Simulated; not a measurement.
# GeP (F-43m): from the cell to its phonons

Wanted: phonon frequencies of GeP (F-43m) and what follows from them.

Program: an electronic-structure code. Level of theory: DFT PBEsol, scalar-relativistic, plane waves, PAW; PAW set soft_1. Results are calculated unless marked as measured.

## Step 1: The starting structure

It takes space group F-43m (No. 216, cubic). Conventional cell: a = 5.725 Å, b = 5.725 Å, c = 5.725 Å, α = 90.00°, β = 90.00°, γ = 90.00°. Ge has 4 P at 2.48 Å nearest. Nearest to P lie 4 Ge at 2.48 Å. Farther neighbours are not listed.

## Step 2: Bringing the structure to rest

The cell and atoms are relaxed, since residual forces and stress would shift the frequencies.

input.yaml

```yaml
crystal:
  lattice:
    - [0.0, 2.862687, 2.862687]
    - [2.862687, 0.0, 2.862687]
    - [2.862687, 2.862687, 0.0]
  atoms:
    - { symbol: Ge, position: [0.0, 0.0, 0.0] }
    - { symbol: P, position: [0.75, 0.75, 0.75] }
kpoints:
  mp_grid: { grid: [12, 12, 12] }
hamiltonian:
  xc: pbesol
  pseudopotentials: { kind: paw, paw: { folder: soft_1 }, xc_functional: pbe }
scf:
  occupations: { method: gaussian, width: 0.1 }
output:
  forces: true
  stress: true
  eigenvalues: true
  write_density: true
  write_potential: true
  elf: true
  volumetric_format: npy
relax:
  adjacent_minimum: "off"
  f_tol: 0.005
  max_steps: 80
  cell: { stress_tol: 0.05 }
```

Launch:

```console
$ dft run input.yaml --threads 4 --pin off --max-ram 10240MiB --backend cpu --events-out ev --progress --plain --runs-dir out
```

Numbers of over 12 decimals in the logs are rounded to 6 here.

Output:

```text
Engine: dft, aarch64-unknown-linux-gnu
Pseudopotentials: kind: paw
Pseudopotential: Ge, paw, valence charge 14, recommended cutoff 420 eV (normal), soft_1/Ge.paw
Pseudopotential: P, paw, valence charge 5, recommended cutoff 420 eV (normal), soft_1/P.paw
Functional definition: PBEsol
  exchange = pbesol_x
  correlation = pbesol_c
Crystal: 2 atoms, lattice volume = 46.919 Å³
Basis set: ecut = 420 eV, 941 PW (Γ), exchange–correlation on 60×60×60 points (8 copies of the dense FFT grid, shifted against one another)
Bands: 14, of which v1, the nominal top of the filled ones, is band 10 counted from 1 (9 counted from 0)
Symmetry: 24 space group operations
Space group: F-43m (ITA 216), of the structure as read, at distance tolerance 3.6e-5 Å
k-points: 72 of 1728 (time reversal used)
Non-local potential: Ge, projectors of the file, l = 0: 2, l = 1: 2, l = 2: 3, l = 3: 1
Non-local potential: P, projectors of the file, l = 0: 2, l = 1: 2, l = 2: 1
PAW form: soft (Blöchl's): semilocal exchange-correlation on the pseudo side does not see the compensation charge
PAW frozen core: Ge, regenerated for the run's functional, and the local potential with it (the file was generated under x = pbe(κ = 0.804, μ = 0.219515), c = pbe(β = 0.066725))
PAW frozen core: P, regenerated for the run's functional, and the local potential with it (the file was generated under x = pbe(κ = 0.804, μ = 0.219515), c = pbe(β = 0.066725))
PAW one-centre angular grid: Ge, 590 points (default); XC on 64 Gauss nodes
PAW one-centre angular grid: P, 110 points (default); XC on 64 Gauss nodes
Initial density: superposition of atomic densities (chi_scale 0.1, normalization cell, long waves kept (reshape's long-wave potential 0.00 eV rms))
Initial wavefunctions: pseudopotential atomic-orbital guess
Functional: x = pbesol(κ = 0.804, μ = 0.123457), c = pbesol(β = 0.046)
SCF iter   1: F=—  HF=-4993.070640 eV  |F-HF|=—  |Δ(HF+E_count)|=         —  Δρ=2.75e-2  dr2=3.56e-1  ethr=3.10e-3  ⟨swp⟩=6.1  Hψ=6662  notcnv=0
preconditioner: auto → Kerker (q_TF=auto, 2.347 Å⁻¹)  [metal: Δε(μ)=0.005 eV  Ē_g=9.974 eV  σ=0.100 eV  W_gap=0.03  n_scr=14 (ndim 8)  ℏωp=16.3 eV  f_vac=0.000  D(μ)=1.52/eV (n_scr^D=14)]
SCF iter   2: F=—  HF=-4993.013400 eV  |F-HF|=—  |Δ(HF+E_count)|=   5.72e-2  Δρ=1.71e-2  dr2=1.40e-1  ethr=1.87e-3  ⟨swp⟩=1.4  Hψ=1628  notcnv=0  defer=3
SCF iter   3: F=—  HF=-4992.978126 eV  |F-HF|=—  |Δ(HF+E_count)|=   3.53e-2  Δρ=2.50e-3  dr2=5.54e-3  ethr=7.35e-4  ⟨swp⟩=2.4  Hψ=1449  notcnv=0  defer=9
SCF iter   4: F=—  HF=-4992.977700 eV  |F-HF|=—  |Δ(HF+E_count)|=   4.27e-4  Δρ=1.50e-3  dr2=1.65e-3  ethr=2.92e-5  ⟨swp⟩=2.0  Hψ=1537  notcnv=0  defer=9
SCF iter   5: F=—  HF=-4992.977678 eV  |F-HF|=—  |Δ(HF+E_count)|=   2.23e-5  Δρ=7.59e-4  dr2=3.41e-4  ethr=8.68e-6  ⟨swp⟩=2.0  Hψ=1653  notcnv=0  defer=9
SCF iter   6: F=—  HF=-4992.977882 eV  |F-HF|=—  |Δ(HF+E_count)|=   2.04e-4  Δρ=9.70e-5  dr2=3.63e-6  ethr=1.79e-6  ⟨swp⟩=2.4  Hψ=1514  notcnv=0  defer=9
SCF iter   7: F=—  HF=-4992.977894 eV  |F-HF|=—  |Δ(HF+E_count)|=   1.16e-5  Δρ=1.96e-5  dr2=2.42e-7  ethr=1.91e-8  ⟨swp⟩=2.2  Hψ=1391  notcnv=0  defer=9
SCF iter   8: F=-4992.977894 eV  HF=-4992.977894 eV  |F-HF|=2.02e-8  |Δ(HF+E_count)|=   3.34e-7  Δρ=6.18e-6  dr2=3.50e-8  ethr=5.26e-10  ⟨swp⟩=12.2  Hψ=7483  notcnv=0
SCF 1 converged in 8 iterations: F = -4992.977894 eV  dr2 = 3.50e-8
  greatest PAW one-centre occupation: 0.998 electrons in one spin orbital (limit 2), on the Ge atom at site 0 (counted from 0), in its partial waves of l = 2
relax step   1: F+E_penalty+E_count = -4992.97789388 eV  Δ(F+E_penalty+E_count) = +0.000e0 eV  max|allowed force component| = 4.256e-16 eV/Å  Δτ_max = 0.0000 Å  P = -2.486 GPa  Ω = 46.919 Å³  (8 SCF iters, dr2 threshold 1.00e-7 eV, accepted)
Crystal: 2 atoms, lattice volume = 45.387 Å³
Basis set: ecut = 420 eV, 893 PW (Γ), exchange–correlation on 60×60×60 points (8 copies of the dense FFT grid, shifted against one another)
Initial density: handed on by an earlier stage of this run
Initial wavefunctions: those handed on with the density
iter 1 solved again at ethr=1.95e-6 eV; its pass at ethr=3.10e-3 eV (dr2=3.70e-4 eV) is discarded
SCF iter   1: F=—  HF=-4992.995720 eV  |F-HF|=—  |Δ(HF+E_count)|=         —  Δρ=1.27e-3  dr2=4.35e-4  ethr=1.95e-6  ⟨swp⟩=3.0  Hψ=7470  notcnv=0
preconditioner: auto → Kerker (q_TF=auto, 2.360 Å⁻¹)  [metal: Δε(μ)=0.015 eV  Ē_g=10.064 eV  σ=0.100 eV  W_gap=0.08  n_scr=14 (ndim 8)  ℏωp=16.5 eV  f_vac=0.000  D(μ)=2.21/eV (n_scr^D=14)]
SCF iter   2: F=—  HF=-4992.995696 eV  |F-HF|=—  |Δ(HF+E_count)|=   2.36e-5  Δρ=7.75e-4  dr2=1.83e-4  ethr=1.95e-6  ⟨swp⟩=1.0  Hψ=1008  notcnv=0
SCF iter   3: F=—  HF=-4992.995663 eV  |F-HF|=—  |Δ(HF+E_count)|=   3.31e-5  Δρ=7.89e-5  dr2=5.48e-6  ethr=9.65e-7  ⟨swp⟩=1.0  Hψ=1008  notcnv=0
SCF iter   4: F=—  HF=-4992.995665 eV  |F-HF|=—  |Δ(HF+E_count)|=   1.90e-6  Δρ=4.62e-5  dr2=1.11e-6  ethr=2.88e-8  ⟨swp⟩=2.0  Hψ=1710  notcnv=0
SCF iter   5: F=-4992.995665 eV  HF=-4992.995665 eV  |F-HF|=9.58e-8  |Δ(HF+E_count)|=   3.11e-7  Δρ=1.72e-5  dr2=1.89e-7  ethr=1.05e-9  ⟨swp⟩=8.9  Hψ=7506  notcnv=0
SCF 2 converged in 5 iterations: F = -4992.995665 eV  dr2 = 1.89e-7
relax step   2: F+E_penalty+E_count = -4992.99566500 eV  Δ(F+E_penalty+E_count) = -1.777e-2 eV  max|allowed force component| = 3.701e-16 eV/Å  Δτ_max = 0.0000 Å  P = -1.189 GPa  Ω = 45.387 Å³  energy of the carried Pulay correction = +1.777e-4 eV  (5 SCF iters, dr2 threshold 2.00e-7 eV, accepted)
Crystal: 2 atoms, lattice volume = 44.068 Å³
Basis set: ecut = 420 eV, 869 PW (Γ), exchange–correlation on 60×60×60 points (8 copies of the dense FFT grid, shifted against one another)
iter 1 solved again at ethr=1.60e-6 eV; its pass at ethr=3.10e-3 eV (dr2=3.04e-4 eV) is discarded
SCF iter   1: F=—  HF=-4993.000823 eV  |F-HF|=—  |Δ(HF+E_count)|=         —  Δρ=1.24e-3  dr2=3.60e-4  ethr=1.60e-6  ⟨swp⟩=3.1  Hψ=7497  notcnv=0
preconditioner: auto → Kerker (q_TF=auto, 2.371 Å⁻¹)  [metal: Δε(μ)=0.012 eV  Ē_g=10.225 eV  σ=0.100 eV  W_gap=0.07  n_scr=14 (ndim 8)  ℏωp=16.8 eV  f_vac=0.000  D(μ)=2.24/eV (n_scr^D=14)]
SCF iter   2: F=—  HF=-4993.000809 eV  |F-HF|=—  |Δ(HF+E_count)|=   1.35e-5  Δρ=7.53e-4  dr2=1.48e-4  ethr=1.60e-6  ⟨swp⟩=1.0  Hψ=1008  notcnv=0
SCF iter   3: F=—  HF=-4993.000788 eV  |F-HF|=—  |Δ(HF+E_count)|=   2.09e-5  Δρ=7.00e-5  dr2=4.18e-6  ethr=7.79e-7  ⟨swp⟩=1.0  Hψ=1008  notcnv=0
SCF iter   4: F=—  HF=-4993.000790 eV  |F-HF|=—  |Δ(HF+E_count)|=   1.59e-6  Δρ=4.16e-5  dr2=8.52e-7  ethr=2.20e-8  ⟨swp⟩=2.0  Hψ=1709  notcnv=0
SCF iter   5: F=-4993.000790 eV  HF=-4993.000789 eV  |F-HF|=8.66e-8  |Δ(HF+E_count)|=   4.09e-7  Δρ=1.71e-5  dr2=1.80e-7  ethr=1.05e-9  ⟨swp⟩=10.9  Hψ=8878  notcnv=0
SCF 3 converged in 5 iterations: F = -4993.000790 eV  dr2 = 1.80e-7
relax step   3: F+E_penalty+E_count = -4993.00078953 eV  Δ(F+E_penalty+E_count) = -5.125e-3 eV  max|allowed force component| = 4.163e-16 eV/Å  Δτ_max = 0.0000 Å  P = +0.013 GPa  Ω = 44.068 Å³  energy of the carried Pulay correction = +3.354e-4 eV  (5 SCF iters, dr2 threshold 2.00e-7 eV, accepted)
Basis set: ecut = 420 eV, 869 PW (Γ), exchange–correlation on 54×54×54 points (8 copies of the dense FFT grid, shifted against one another)
Initial wavefunctions: pseudopotential atomic-orbital guess (no wavefunctions were taken with the density)
iter 1 solved again at ethr=2.24e-7 eV; its pass at ethr=3.10e-3 eV (dr2=4.26e-5 eV) is discarded
SCF iter   1: F=—  HF=-4993.000457 eV  |F-HF|=—  |Δ(HF+E_count)|=         —  Δρ=3.47e-5  dr2=2.48e-7  ethr=2.24e-7  ⟨swp⟩=3.5  Hψ=9502  notcnv=0
preconditioner: auto → Kerker (q_TF=auto, 2.371 Å⁻¹)  [metal: Δε(μ)=0.011 eV  Ē_g=10.223 eV  σ=0.100 eV  W_gap=0.06  n_scr=14 (ndim 8)  ℏωp=16.8 eV  f_vac=0.000  D(μ)=2.24/eV (n_scr^D=14)]
SCF iter   2: F=—  HF=-4993.000461 eV  |F-HF|=—  |Δ(HF+E_count)|=   3.94e-6  Δρ=2.57e-5  dr2=1.83e-7  ethr=1.30e-9  ⟨swp⟩=2.2  Hψ=1727  notcnv=0
SCF iter   3: F=—  HF=-4993.000461 eV  |F-HF|=—  |Δ(HF+E_count)|=   6.29e-8  Δρ=1.16e-5  dr2=5.76e-8  ethr=9.65e-10  ⟨swp⟩=1.1  Hψ=1035  notcnv=0
SCF iter   4: F=—  HF=-4993.000461 eV  |F-HF|=—  |Δ(HF+E_count)|=   2.05e-8  Δρ=3.24e-6  dr2=8.29e-9  ethr=3.03e-10  ⟨swp⟩=2.5  Hψ=1713  notcnv=0
SCF iter   5: F=—  HF=-4993.000461 eV  |F-HF|=—  |Δ(HF+E_count)|=   4.06e-9  Δρ=9.63e-7  dr2=4.47e-10  ethr=4.36e-11  ⟨swp⟩=2.0  Hψ=1682  notcnv=0
SCF iter   6: F=-4993.000461 eV  HF=-4993.000461 eV  |F-HF|=0.00e0  |Δ(HF+E_count)|=  3.27e-11  Δρ=2.17e-7  dr2=1.73e-11  ethr=1.00e-12  ⟨swp⟩=6.2  Hψ=6051  notcnv=0
SCF 4 converged in 6 iterations: F = -4993.000461 eV  dr2 = 1.73e-11
relax step   4: F+E_penalty+E_count = -4993.00046135 eV  Δ(F+E_penalty+E_count) = +3.282e-4 eV  max|allowed force component| = 3.978e-16 eV/Å  Δτ_max = 0.0000 Å  P = +0.013 GPa  Ω = 44.068 Å³  stress off target by 1.26e-2 GPa  SCF on the basis re-selected at this cell (its energy is not comparable with the rows above)  (6 SCF iters)
basis re-selected at this cell: Δ(F+E_penalty+E_count) = +3.282e-4 eV, ΔP = -0.000 GPa vs the last step (what re-selecting the basis moved, of the pressure what is left beyond the Pulay correction that the steps carried, after the strain that the cell walked since its last selection, with what the two solves' SCF thresholds leave and, on support functions, any second-order correction that the steps lacked; it is no measure of the basis error at this ecutwfc). The dense FFT grid was sized anew with the basis: this SCF ran on 27×27×27 points, the steps before it on 30×30×30, so part of this shift can come from that change (see relax.cell in the input reference). [rest of the remark cut]
SCF converged after 6 iterations
Free energy (F): -4993.000461 eV
Harris-Foulkes:  -4993.000461 eV  (|F-HF|=0.00e0)
Internal energy: -4992.989274 eV  (E = F + TS)
E sigma→0 (E₀):  -4992.994868 eV
Entropy (-TS):   -0.011187 eV (-5.594 meV/atom)
Fermi energy:    7.829307 eV
--- Per-component energies (eV) ---
  E_band       = -163.382412
  E_kinetic    = 159.656500
  E_local      = -2452.806120  (includes V_loc(G=0)·N_el)
  E_nonlocal   = 250.586323
  E_hartree    = 1150.019876
  E_xc         = -142.660548
  E_vxc        = -125.337645  (∫ρ·V_xc dr)
  E_paw        = -2513.474577  (= ΣΔE_a)
  E_vpaw       = -295.521273  (= ΣTr[D̂ρ^β])
  E_aug_tail   = 0.000018  (compensation charges beyond the density's cutoff)
  E_ewald      = -1445.274779
  E_core_change = 0.964034  (= ΣΔE_core)
  E_smearing   = -0.011187  (= −TS)
  E_closure    = -0.000000  (closes the sum)
  Σ components = -4993.000461   (vs F -4993.000461, Δ=0.00e0)
--- Forces (eV/Å), atoms counted from 1 ---
  atom   1  Ge     0.00000000    -0.00000000    -0.00000000
  atom   2  P     -0.00000000     0.00000000     0.00000000
  max |Σ_I F_I| component: 2.41e-16 eV/Å
--- Stress (GPa, compression-positive) ---
        0.012590      -0.000000      -0.000000
       -0.000000       0.012590      -0.000000
       -0.000000       0.000000       0.012590
  P = ⅓ Tr σ = 0.0126 GPa (0.126 kbar)
--- Band table (eV; the first three rows and the last of 72) ---
  k-point 0: bands = [... 6 lower, 5.5302, 5.6725, 5.6725, 5.6725, 8.9427, 8.9427, 8.9427, 13.4993]
  k-point 1: bands = [... 6 lower, 4.2275, 5.5624, 5.5624, 6.6070, 9.1082, 9.1082, 9.1426, 13.8960]
  k-point 2: bands = [... 6 lower, 2.7832, 5.3067, 5.3067, 6.8767, 9.4866, 9.4866, 9.9645, 14.6412]
  k-point 71: bands = [... 6 lower, -1.8610, 2.5043, 2.5777, 9.7308, 10.4876, 10.8252, 11.4551, 16.1010]
--- Relaxed structure (3 steps of the walk, 3 accepted, 1 SCFs on fresh bases) ---
  F+E_penalty+E_count = -4993.00046135 eV   max|allowed force component| = 3.978e-16 eV/Å   (the final SCF, on the basis selected at the relaxed cell)
  cell:  # Å, volume = 44.0677 Å³
    - [0, 2.803475, 2.803475]
    - [2.803475, 0, 2.803475]
    - [2.803475, 2.803475, 0]
  atoms:
    - { symbol: Ge, position: [0, 0, 0] }
    - { symbol: P, position: [0.750000, 0.750000, 0.750000] }
```

Run time: 5.3 s. Hardware: 4 threads of Arm Neoverse V2, shared host; peak memory 0.39 GiB; 20 s of CPU time.

Relaxation path:

| step | energy less that of the first step (eV) | largest force component (eV/Å) | pressure (GPa) | volume (Å³) |
| --- | --- | --- | --- | --- |
| 1 | 0.0000 | 0.0000 | -2.49 | 46.92 |
| 2 | -0.0178 | 0.0000 | -1.19 | 45.39 |
| 3 | -0.0229 | 0.0000 | 0.01 | 44.07 |
| 4* | -0.0226 | 0.0000 | 0.01 | 44.07 |

Relaxation steps marked * repeat the geometry before them on a plane-wave basis chosen anew for their cell, so energy and pressure can jump there.

Forces are held to the 24 operations that the run works with; a distortion that breaks them can't arise in this run.

| conventional cell, symmetrised | before | after | change |
| --- | --- | --- | --- |
| a (Å) | 5.725 | 5.607 | -2.1 % |
| b (Å) | 5.725 | 5.607 | -2.1 % |
| c (Å) | 5.725 | 5.607 | -2.1 % |
| volume (Å³/atom) | 23.46 | 22.03 | -6.1 % |

The relaxed structure:

```cif
data_structure
_symmetry_space_group_name_H-M 'P 1'
_symmetry_Int_Tables_number 1
_cell_length_a 3.9647
_cell_length_b 3.9647
_cell_length_c 3.9647
_cell_angle_alpha 60.000
_cell_angle_beta 60.000
_cell_angle_gamma 60.000
_cell_volume 44.07
loop_
_atom_site_label
_atom_site_type_symbol
_atom_site_fract_x
_atom_site_fract_y
_atom_site_fract_z
_atom_site_occupancy
Ge1 Ge 0.00000 0.00000 0.00000 1
P2 P 0.75000 0.75000 0.75000 1
```

Numbers from this step:

| Quantity | Value |
| --- | --- |
| pressure | 0.01259 GPa |
| volume per atom | 22.03 Å³ |
| gap on the k-mesh | 0 eV |

ELF in the ac plane of a cell with a along [110], b along [-110] and c along [001] of the cube at fractional y = 0.000, with atoms of Ge and P within 0.2 Å of it. It is the smooth field of the valence electrons, not physical close to the nuclei.

Ten even steps from '0' (0.03) to '9' (0.85), each cell a mean:
```
2344222344223442223442
3443100244434431002444
4431000124444310001244
3210000012232100000122
1000000000010000000000
0000000000000000000000
0000111100000001111000
0012455310000124553100
0136788741001367887410
0258766863102587668631
1378401785213784017852
4589502896445895028964
4579957986545799579865
2468888875324688888753
4256655653242566556532
```
Columns run along a (7.9 Å), rows up along c (5.6 Å), edges of the conventional cell, whose origin can differ from the input's. Atoms in or near the plane, at fractional coordinates: Ge at (0.50, 0.00), Ge at (0.00, 0.00), P at (0.75, 0.25), P at (0.25, 0.25).

Electrostatic potential energy in the ac plane of a cell with a along [110], b along [-110] and c along [001] of the cube at fractional y = 0.000, with atoms of Ge and P within 0.2 Å of it. With pseudopotentials it is smooth inside the atoms' cores, unlike the true potential.

Values in eV, 8 rows by 16 columns, each cell a mean:
```
-14 -11   5  10  10   8  -5 -14 -14 -11   5  10  10   8  -5 -14
  2   6   9  11  11  10   7   3   2   6   9  11  11  10   7   3
 10  11  11  11  11  11  11  10  10  11  11  11  11  11  11  10
 11  11  11  10  10  10  11  11  11  11  11  10  10  10  11  11
 11  10   7  -2  -4   4   9  11  11  10   7  -2  -4   4   9  11
 10   8  -8 -38 -40 -20   5   9  10   8  -8 -38 -40 -20   5   9
 -4   2  -5 -32 -35 -14   2  -2  -4   2  -5 -32 -35 -14   2  -2
-13 -13   3   4   3   4  -8 -14 -13 -13   3   4   3   4  -8 -14
```
Columns run along a (7.9 Å; values clipped at the 3rd and 97th percentile), rows up along c (5.6 Å), edges of the conventional cell, whose origin can differ from the input's. Atoms in or near the plane, at fractional coordinates: Ge at (0.50, 0.00), Ge at (0.00, 0.00), P at (0.75, 0.25), P at (0.25, 0.25).

Valence density in the ac plane of a cell with a along [110], b along [-110] and c along [001] of the cube at fractional y = 0.000, with atoms of Ge and P within 0.2 Å of it. It is the smooth field of the valence electrons, not physical close to the nuclei.

Ten steps, logarithmic in the rise over the least value, from '_' (0 e/Å³) to '@' (34 e/Å³), each cell a mean:
```
%%++::__________..--##%%++::__________..--##
==::..____________..--==::..____________..--
....________________......________________..
____________________________________________
____________________________________________
____________________________________________
____________________________________________
____________________________________________
________........______________........______
______..::::::....__________..::::::....____
____..::......::..________..::......::..____
__....::::__..::......__....::::__..::......
::....::::::::::....::::....::::::::::....::
**==::............::++**==::............::++
@@**::....____....==%%@@**::....____....==%%
```
Columns run along a (7.9 Å), rows up along c (5.6 Å), edges of the conventional cell, whose origin can differ from the input's. Atoms in or near the plane, at fractional coordinates: Ge at (0.50, 0.00), Ge at (0.00, 0.00), P at (0.75, 0.25), P at (0.25, 0.25).

In this step the volume went from 23.46 to 22.03 Å³/atom.

## Step 3: Relaxing to small forces for the phonons

Phonons need a cell at rest on their own settings, so the relaxation is repeated with tight tolerances on forces and stress, using the mesh and the filling of the phonon run that follows.

input.yaml, the sections that differ from step 2:

```yaml
crystal:
  lattice:
    - [0.0, 2.8034753659, 2.8034753659]
    - [2.8034753659, 0.0, 2.8034753659]
    - [2.8034753659, 2.8034753659, 0.0]
  atoms:
    - { symbol: Ge, position: [0.0, 0.0, 0.0] }
    - { symbol: P, position: [0.75, 0.75, 0.75] }
scf:
  occupations: { method: methfessel_paxton, width: 0.2 }
output:
  forces: true
  stress: true
  eigenvalues: true
relax:
  adjacent_minimum: "off"
  f_tol: 0.001
  max_steps: 60
  cell: { stress_tol: 0.01 }
# kpoints, hamiltonian: as in step 2
```

Output:

```text
[...]
Crystal: 2 atoms, lattice volume = 44.068 Å³
Basis set: ecut = 420 eV, 869 PW (Γ), exchange–correlation on 54×54×54 points (8 copies of the dense FFT grid, shifted against one another)
Bands: 14, of which v1, the nominal top of the filled ones, is band 10 counted from 1 (9 counted from 0)
Symmetry: 24 space group operations
[...]
k-points: 72 of 1728 (time reversal used)
[...]
k-point 71: bands = [... 6 lower, -1.8672, 2.4992, 2.5726, 9.7185, 10.4783, 10.8126, 11.4457, 16.0856]
--- Relaxed structure (3 steps of the walk, 3 accepted, 1 SCFs on fresh bases) ---
[...]
cell:  # Å, volume = 44.1057 Å³
    - [0, 2.804282, 2.804282]
    - [2.804282, 0, 2.804282]
    - [2.804282, 2.804282, 0]
  atoms:
    - { symbol: Ge, position: [0, 0, 0] }
    - { symbol: P, position: [0.750000, 0.750000, 0.750000] }
[key lines of the parts left out:]
SCF converged after 7 iterations
Free energy (F): -4992.996618 eV
Fermi energy:    7.821705 eV
P = ⅓ Tr σ = -0.0000 GPa (-0.000 kbar)
```

It took 4.5 s on 4 threads; peak memory 0.38 GiB; 17 s of CPU time.

Little changed from the start: no atom moved by 0.005 Å and no cell edge by 0.1 %.

This step gave:

```
pressure        : -3.42e-5 GPa
volume per atom : 22.05 Å³
```

The forces vanish by symmetry and the pressure is 0.000 GPa, within the tolerances set. The cell now holds 22.05 Å³/atom.

(Continued in part 2 of 2.)

[Logs are printed without paths, hosts, clocks, repeated set-up lines and the standing remarks that a program may print on its own settings, such as how far it seeks lower states.]

[Hosts, paths, dates, database ids (printed as entryN), source tags and the programs' standing remarks are cut or masked in the printed files.]
